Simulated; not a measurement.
# Optical spectrum of HfGeS3 (model structure), level by level

Aim: to see which settings the spectrum of HfGeS3 (model structure) depends on, and what each costs. The structure is a model built here, which may or may not match a known phase. It was built so: All O replaced by S and Pb replaced by Ge in the Pm-3m structure of HfPbO3.

Method: DFT, PBE, plane-wave PAW, default files, scalar-relativistic, independent-particle optical response without local fields.

This is a report of a sequence of runs, with most program output left out.

## 1. The starting structure

It takes space group Pm-3m (No. 221, cubic). Conventional cell: a = 4.811 Å, b = 4.811 Å, c = 4.811 Å, α = 90.00°, β = 90.00°, γ = 90.00°. Nearest to Hf lie 6 S at 2.41 Å. Ge has 12 S at 3.40 Å nearest. Nearest to S lie 2 Hf at 2.41 Å. All O replaced by S and Pb replaced by Ge in the Pm-3m structure of HfPbO3. Farther neighbours and most contacts between anions are not listed.

As a file:

```cif
data_structure
_symmetry_space_group_name_H-M 'P 1'
_symmetry_Int_Tables_number 1
_cell_length_a 4.8112
_cell_length_b 4.8112
_cell_length_c 4.8112
_cell_angle_alpha 90.000
_cell_angle_beta 90.000
_cell_angle_gamma 90.000
_cell_volume 111.37
loop_
_atom_site_label
_atom_site_type_symbol
_atom_site_fract_x
_atom_site_fract_y
_atom_site_fract_z
_atom_site_occupancy
Hf1 Hf 0.50000 0.50000 0.50000 1
Ge2 Ge 0.00000 0.00000 0.00000 1
S3 S 0.50000 0.50000 0.00000 1
S4 S 0.50000 0.00000 0.50000 1
S5 S 0.00000 0.50000 0.50000 1
```

## 2. Relaxation

Spectra hang on bond lengths, so the cell is first brought to its minimum.

This step: DFT, PBE, plane-wave PAW, default files, scalar-relativistic, relaxation.

File input.yaml:

```yaml
crystal:
  lattice:
    - [4.81123031, 0.0, 0.0]
    - [0.0, 4.81123031, 0.0]
    - [0.0, 0.0, 4.81123031]
  atoms:
    - { symbol: Hf, position: [0.5, 0.5, 0.5] }
    - { symbol: Ge, position: [0.0, 0.0, 0.0] }
    - { symbol: S, position: [0.5, 0.5, 0.0] }
    - { symbol: S, position: [0.5, 0.0, 0.5] }
    - { symbol: S, position: [0.0, 0.5, 0.5] }
kpoints:
  mp_grid: { grid: [5, 5, 5] }
scf:
  occupations: { method: fermi_dirac, width: 0.05 }
hamiltonian:
  xc: pbe
  pseudopotentials: { kind: paw }
output:
  forces: true
  stress: true
relax:
  f_tol: 0.02
  max_steps: 50
  cell: {}
```

The run is started by

```sh
> dft run input.yaml --threads 2 --pin off --max-ram 5120MiB --backend cpu --events-out ev --progress --plain --runs-dir out
```

Wall time 7.5 s (2 threads of Arm Neoverse V2, shared host); peak memory 0.42 GiB.

Step by step:

```csv
step,energy less that of the first step (eV),largest force component (eV/Å),pressure (GPa),volume (Å³)
1,0.0000,0.0000,6.61,111.37
2,-0.1598,0.0000,-0.93,121.43
3,-0.1643,0.0000,-0.10,120.09
4,-0.1644,0.0000,0.00,119.92
5*,-0.1658,0.0000,0.00,119.92
```

Relaxation steps marked * repeat the geometry before them on a plane-wave basis chosen anew for their cell, so energy and pressure can jump there.

Forces are held to the 48 operations that the run works with; a distortion that breaks them can't arise in this run.

```
conventional cell, symmetrised  before  after  change
                         a (Å)   4.811  4.931  +2.5 %
                         b (Å)   4.811  4.931  +2.5 %
                         c (Å)   4.811  4.931  +2.5 %
              volume (Å³/atom)   22.27  23.98  +7.7 %
```

The relaxed structure:

```cif
data_structure
_symmetry_space_group_name_H-M 'P 1'
_symmetry_Int_Tables_number 1
_cell_length_a 4.9314
_cell_length_b 4.9314
_cell_length_c 4.9314
_cell_angle_alpha 90.000
_cell_angle_beta 90.000
_cell_angle_gamma 90.000
_cell_volume 119.92
loop_
_atom_site_label
_atom_site_type_symbol
_atom_site_fract_x
_atom_site_fract_y
_atom_site_fract_z
_atom_site_occupancy
Hf1 Hf 0.50000 0.50000 0.50000 1
Ge2 Ge 0.00000 0.00000 0.00000 1
S3 S 0.50000 0.50000 0.00000 1
S4 S 0.50000 0.00000 0.50000 1
S5 S 0.00000 0.50000 0.50000 1
```

The relaxation ends with a pressure of 0.00 GPa.

## 3. Spectrum

The spectrum is a sum over vertical transitions between filled and empty bands at the fixed density, so many empty bands are needed.

This step: DFT, PBE, plane-wave PAW, default files, scalar-relativistic, independent-particle optical response without local fields.

File input.yaml:

```yaml
crystal:
  lattice:
    - [4.9313592116, 0.0, 0.0]
    - [0.0, 4.9313592116, 0.0]
    - [0.0, 0.0, 4.9313592116]
  atoms:
    - { symbol: Hf, position: [0.5, 0.5, 0.5] }
    - { symbol: Ge, position: [0.0, 0.0, 0.0] }
    - { symbol: S, position: [0.5, 0.5, 0.0] }
    - { symbol: S, position: [0.5, 0.0, 0.5] }
    - { symbol: S, position: [0.0, 0.5, 0.5] }
kpoints:
  mp_grid: { grid: [6, 6, 6] }
scf:
  occupations: { method: fermi_dirac, width: 0.1 }
hamiltonian:
  xc: pbe
  pseudopotentials: { kind: paw }
output:
  optics:
    e_range: [0, 40]
    de: 0.05
    sigma: 0.1
    drude_damping: 0.1
    nscf_kmesh: { grid: [7, 7, 7] }
    bands: auto
```

Wall time 1.9 min (2 threads); peak memory 1.3 GiB.

Read-outs, printed or worked out from the files:

```
main peak of the optical conductivity above 1 eV, first axis : 2.328 eV
centre of weight of the strongest loss peak in the window    : 19.02 eV
Drude plasma energy, first axis                              : 1.639 eV
bands summed                                                 : 137
spectra valid up to                                          : 44.19 eV
program's estimate of the k-sum error in Im epsilon          : 0.34 %
electrons in the f-sum                                       : 34.52
```

Table of Im ε, any direction by photon energy; read off at these points:

photon energy (eV), Im ε, any direction and a bar:
```
      1.0        9.5 ############
      1.4       21.9 #############################
      2.0       22.9 ##############################
      3.0       10.4 ##############
      4.0        9.4 ############
      5.0        4.6 ######
      6.0        2.8 ####
      7.0        4.0 #####
      7.2        4.4 ######
      8.0        3.5 #####
      9.0        3.2 ####
     10.0        2.9 ####
     11.0        2.0 ###
     12.0        1.5 ##
     13.0        1.7 ##
     14.0        1.6 ##
     15.0        1.3 ##
     16.0        0.9 #
     17.0        0.4 #
     18.0        0.4 
     19.0        0.2 
     20.0        0.2 
     21.0        0.2 
     22.0        0.1 
     23.0        0.1 
     24.0        0.1 
     25.0        0.1 
     26.0        0.1 
     27.0        0.2 
     28.0        0.3 
     29.0        0.0 
     30.0        0.0 
     31.0        0.0 
     32.0        0.3 
     33.0        0.3 
     34.0        0.5 #
     35.0        0.6 #
     36.0        0.2 
     37.0        0.1 
     38.0        0.1 
     39.0        0.1 
     40.0        0.2
```

The most distinct maxima of the Im ε, any direction lie at 1.4 and 2.0 eV, the highest at 2 eV.

## 4. Spin-orbit coupling

Does spin-orbit coupling matter here? It needs spinor wave functions, so it costs several times more.

This step: DFT, PBE, plane-wave PAW, default files, with spin-orbit coupling, independent-particle optical response without local fields.

Changes to input.yaml since step 3:

```diff
@@ -17,6 +17,9 @@
   xc: pbe
-  pseudopotentials: { kind: paw }
+  pseudopotentials: { kind: paw_fr }
+magnetization:
+  noncollinear: true
+  spin_orbit: true
 output:
   optics:
-    e_range: [0, 40]
+    e_range: [0, 15]
     de: 0.05
@@ -25,2 +28,2 @@
     nscf_kmesh: { grid: [7, 7, 7] }
-    bands: auto
+    bands: { spectra_wanted_up_to: 15 }
```

Wall time 16 min (2 threads); peak memory 2.5 GiB.

Numbers from this step:

| Quantity | Value |
| --- | --- |
| main peak of the optical conductivity above 1 eV, first axis | 2.332 eV |
| bands summed | 162 |
| spectra valid up to | 24.97 eV |
| program's estimate of the k-sum error in Im epsilon | 0.3 % |
| electrons in the f-sum | 31.56 |

The runs together. Table of Im ε by photon energy; read off at these points:

```csv
photon energy (eV),base run,spin-orbit coupling
1.4,21.9,21.8
2.0,22.9,22.8
4.0,9.36,9.18
6.0,2.84,2.96
7.2,4.37,4.27
8.0,3.52,3.60
10.0,2.91,2.98
12.0,1.51,1.50
14.0,1.59,1.61
16.0,0.897,-
18.0,0.355,-
20.0,0.201,-
22.0,0.129,-
24.0,0.0933,-
26.0,0.0538,-
28.0,0.293,-
30.0,0.0426,-
32.0,0.319,-
34.0,0.477,-
36.0,0.192,-
38.0,0.123,-
40.0,0.152,-
```

The conductivity's main peak above 1 eV stays at 2.33 eV and the Drude plasma energy along the first axis stays at 1.64 eV, at 8.5 times the base run's time.

## 5. Functional r2SCAN

The geometry of step 3 again, with the functional and the cutoff changed.

One rung up from the GGA: a meta-GGA.

This step: DFT, r2SCAN, plane-wave PAW, default files, scalar-relativistic, independent-particle optical response without local fields.

input.yaml, the sections that differ from step 4:

```yaml
hamiltonian:
  xc: r2scan
  pseudopotentials: { kind: paw }
output:
  optics:
    e_range: [0, 40]
    de: 0.05
    sigma: 0.1
    drude_damping: 0.1
    nscf_kmesh: { grid: [7, 7, 7] }
    bands: auto
# crystal, kpoints, scf: as in step 4
# magnetization: removed
```

Total energies of two functionals don't compare. The cutoff isn't typed and follows the default for these files.

It took 3.2 min on 2 threads; peak memory 1.5 GiB.

Read-outs, printed or worked out from the files:

| Item | Value |
| --- | --- |
| main peak of the optical conductivity above 1 eV, first axis | 2.512 eV |
| centre of weight of the strongest loss peak in the window | 19.74 eV |
| Drude plasma energy, first axis | 1.354 eV |
| bands summed | 137 |
| spectra valid up to | 46.21 eV |
| program's estimate of the k-sum error in Im epsilon | 0.34 % |
| electrons in the f-sum | 36.19 |

The gap is so small that the smearing puts carriers across it; at a true gap they would be absent, and excitons are missing too.

The Im ε has structure finer than the step of the table below, so its rows give means over 1 eV, whole bins alone (the curve runs from 0.3 to 40 eV). Peaks (eV: height): base run 1.4: 21.9, 2.0: 22.9; functional r2SCAN 1.6: 19.7, 2.2: 20.5.

The runs together. The Im ε by photon energy; means over each step:

| photon energy (eV) | base run | functional r2SCAN |
| --- | --- | --- |
| 1 | 11.0 | 6.87 |
| 2 | 20.7 | 17.9 |
| 3 | 10.7 | 11.9 |
| 4 | 8.76 | 8.26 |
| 5 | 5.06 | 5.81 |
| 6 | 3.06 | 3.08 |
| 7 | 3.86 | 3.01 |
| 8 | 3.68 | 3.61 |
| 9 | 3.46 | 3.58 |
| 10 | 2.94 | 3.51 |
| 11 | 1.95 | 2.10 |
| 12 | 1.56 | 1.82 |
| 13 | 1.73 | 1.50 |
| 14 | 1.69 | 1.90 |
| 15 | 1.21 | 1.44 |
| 16 | 0.933 | 1.19 |
| 17 | 0.472 | 0.796 |
| 18 | 0.343 | 0.424 |
| 19 | 0.250 | 0.336 |
| 20 | 0.196 | 0.245 |
| 21 | 0.174 | 0.193 |
| 22 | 0.128 | 0.172 |
| 23 | 0.111 | 0.122 |
| 24 | 0.0957 | 0.114 |
| 25 | 0.0858 | 0.0895 |
| 26 | 0.0573 | 0.0874 |
| 27 | 0.138 | 0.0576 |
| 28 | 0.187 | 0.148 |
| 29 | 0.0403 | 0.182 |
| 30 | 0.0405 | 0.0380 |
| 31 | 0.0458 | 0.0370 |
| 32 | 0.295 | 0.0393 |
| 33 | 0.272 | 0.156 |
| 34 | 0.569 | 0.294 |
| 35 | 0.650 | 0.365 |
| 36 | 0.211 | 0.801 |
| 37 | 0.149 | 0.326 |
| 38 | 0.122 | 0.160 |
| 39 | 0.131 | 0.129 |

The conductivity's main peak above 1 eV goes from 2.33 to 2.51 eV, the Drude plasma energy along the first axis goes from 1.64 to 1.35 eV and the centre of weight of the strongest loss peak goes from 19.0 to 19.7 eV, at 1.7 times the base run's time.

## 6. Line width, 0.3 eV

Only the lines' width or shape changes, not the transitions.

This step: DFT, PBE, plane-wave PAW, default files, scalar-relativistic, independent-particle optical response without local fields.

Changes to input.yaml since step 5:

```diff
@@ -16,3 +16,3 @@
 hamiltonian:
-  xc: r2scan
+  xc: pbe
   pseudopotentials: { kind: paw }
@@ -22,3 +22,3 @@
     de: 0.05
-    sigma: 0.1
+    sigma: 0.3
     drude_damping: 0.1
```

Elapsed: 1.8 min, on 2 threads; peak memory 1.2 GiB; 3.7 min of CPU time.

Read-outs, printed or worked out from the files:

| Quantity | Value |
| --- | --- |
| main peak of the optical conductivity above 1 eV, first axis | 2.217 eV |
| centre of weight of the strongest loss peak in the window | 19.01 eV |
| Drude plasma energy, first axis | 1.639 eV |
| bands summed | 138 |
| spectra valid up to | 43.79 eV |
| program's estimate of the k-sum error in Im epsilon | 0.07 % |
| electrons in the f-sum | 34.58 |

The runs together. Table of Im ε by photon energy; read off at these points:

```
photon energy (eV)  base run  line width, 0.3 eV
               1.0      9.50                10.2
               1.4      21.9                19.0
               2.0      22.9                21.6
               3.0      10.4                10.5
               4.0      9.36                8.95
               5.0      4.57                4.90
               6.0      2.84                2.92
               7.0      4.04                4.00
               7.2      4.37                4.10
               8.0      3.52                3.65
               9.0      3.17                3.42
              10.0      2.91                2.89
              11.0      1.96                1.95
              12.0      1.51                1.53
              13.0      1.70                1.73
              14.0      1.59                1.64
              15.0      1.26                1.23
              16.0     0.897               0.921
              17.0     0.443               0.458
              18.0     0.355               0.349
              19.0     0.230               0.244
              20.0     0.201               0.197
              21.0     0.186               0.179
              22.0     0.129               0.128
              23.0     0.123               0.117
              24.0    0.0933              0.0946
              25.0    0.0846              0.0856
              26.0    0.0538              0.0562
              27.0     0.190               0.157
              28.0     0.293               0.224
              29.0    0.0384              0.0395
              30.0    0.0426              0.0414
              31.0    0.0355              0.0411
              32.0     0.319               0.305
              33.0     0.265               0.266
              34.0     0.477               0.517
              35.0     0.600               0.641
              36.0     0.192               0.200
              37.0     0.147               0.149
              38.0     0.123               0.121
              39.0     0.123               0.127
              40.0     0.152               0.143
```

The conductivity's main peak above 1 eV goes from 2.33 to 2.22 eV, the Drude plasma energy along the first axis stays at 1.64 eV and the centre of weight of the strongest loss peak stays at 19.0 eV, at about the same cost.

## 7. Bands for a narrow window

Transitions reach only as high as the empty bands summed, and the bands left out also lower the static response.

Changes to input.yaml since step 6:

```diff
@@ -22,5 +22,5 @@
     de: 0.05
-    sigma: 0.3
+    sigma: 0.1
     drude_damping: 0.1
     nscf_kmesh: { grid: [7, 7, 7] }
-    bands: auto
+    bands: { spectra_wanted_up_to: 10 }
```

The job ended after 63 s (2 threads; peak memory 1.1 GiB).

This step gave:

- main peak of the optical conductivity above 1 eV, first axis: 2.328 eV
- bands summed: 65
- spectra valid up to: 16.94 eV
- program's estimate of the k-sum error in Im epsilon: 0.36 %
- electrons in the f-sum: 30.44

The runs together. Im ε against photon energy; read off at these points:

| photon energy (eV) | base run | bands for a narrow window |
| --- | --- | --- |
| 1.4 | 21.9 | 21.9 |
| 2.0 | 22.9 | 22.9 |
| 4.0 | 9.36 | 9.36 |
| 6.0 | 2.84 | 2.84 |
| 7.2 | 4.37 | 4.37 |
| 8.0 | 3.52 | 3.52 |
| 10.0 | 2.91 | 2.91 |
| 12.0 | 1.51 | - |
| 14.0 | 1.59 | - |
| 16.0 | 0.897 | - |
| 18.0 | 0.355 | - |
| 20.0 | 0.201 | - |
| 22.0 | 0.129 | - |
| 24.0 | 0.0933 | - |
| 26.0 | 0.0538 | - |
| 28.0 | 0.293 | - |
| 30.0 | 0.0426 | - |
| 32.0 | 0.319 | - |
| 34.0 | 0.477 | - |
| 36.0 | 0.192 | - |
| 38.0 | 0.123 | - |
| 40.0 | 0.152 | - |

The conductivity's main peak above 1 eV stays at 2.33 eV and the Drude plasma energy along the first axis stays at 1.64 eV, in 56 % of the base run's time.

## 8. Cost and result

Times are for 2 threads of Arm Neoverse V2, shared host. Results by setting:

```
no.                        run  Drude plasma energy, first axis (eV)  main peak of the optical conductivity above 1 eV, first axis (eV)     time  memory (GiB)
  1                   spectrum                                 1.639                                                              2.328  1.9 min           1.3
  2        spin-orbit coupling                                 1.639                                                              2.332   16 min           2.5
  3          functional r2SCAN                                 1.354                                                              2.512  3.2 min           1.5
  4         line width, 0.3 eV                                 1.639                                                              2.217  1.8 min           1.2
  5  bands for a narrow window                                 1.639                                                              2.328     63 s           1.1
```

## 9. What came out

| Quantity | Value |
| --- | --- |
| main peak of the optical conductivity above 1 eV, first axis | 2.33 eV |
| Drude plasma energy, first axis | 1.64 eV |
| centre of weight of the strongest loss peak in the window, first axis | 19.0 eV |

What this shows: The Drude plasma energy along the first axis moves most in “functional r2SCAN” (-17 %). It changes by under 1 % in “spin-orbit coupling”, “bands for a narrow window” and “line width, 0.3 eV”. Along x the bare Drude plasma energy is 1.6 eV; Re ε first rises through zero at 0.35 eV, far lower, because interband transitions screen the carriers. Im ε is 7.8 there, so the loss peak at that energy is weak. Across the runs of step 8 the Drude plasma energy, first axis runs from 1.35 eV (functional r2SCAN) to 1.64 eV (line width, 0.3 eV), while the wall time spans a factor of 15. In the base run ε includes the program's bounded estimate of what the bands above those summed add. The carriers' damping of 0.1 eV is typed, not computed; at 0.8 eV the carriers give 12 % of Im ε along the first axis; the rest comes from the sum over bands, which at low energy also holds close bands and the noise of the mesh. The run has no spin polarisation; magnetic order or correlation, untested here, could change the spectrum. Spin-orbit coupling is left out of the base run although heavy atoms are present. The Fermi-Dirac width of 0.1 eV acts as an electron temperature of 1200 K in the carriers' term.

[Logs are printed without paths, hosts, clocks, repeated set-up lines and the standing remarks that a program may print on its own settings, such as how far it seeks lower states.]

[Hosts, paths, dates, database ids (printed as entryN), source tags and the programs' standing remarks are cut or masked in the printed files.]
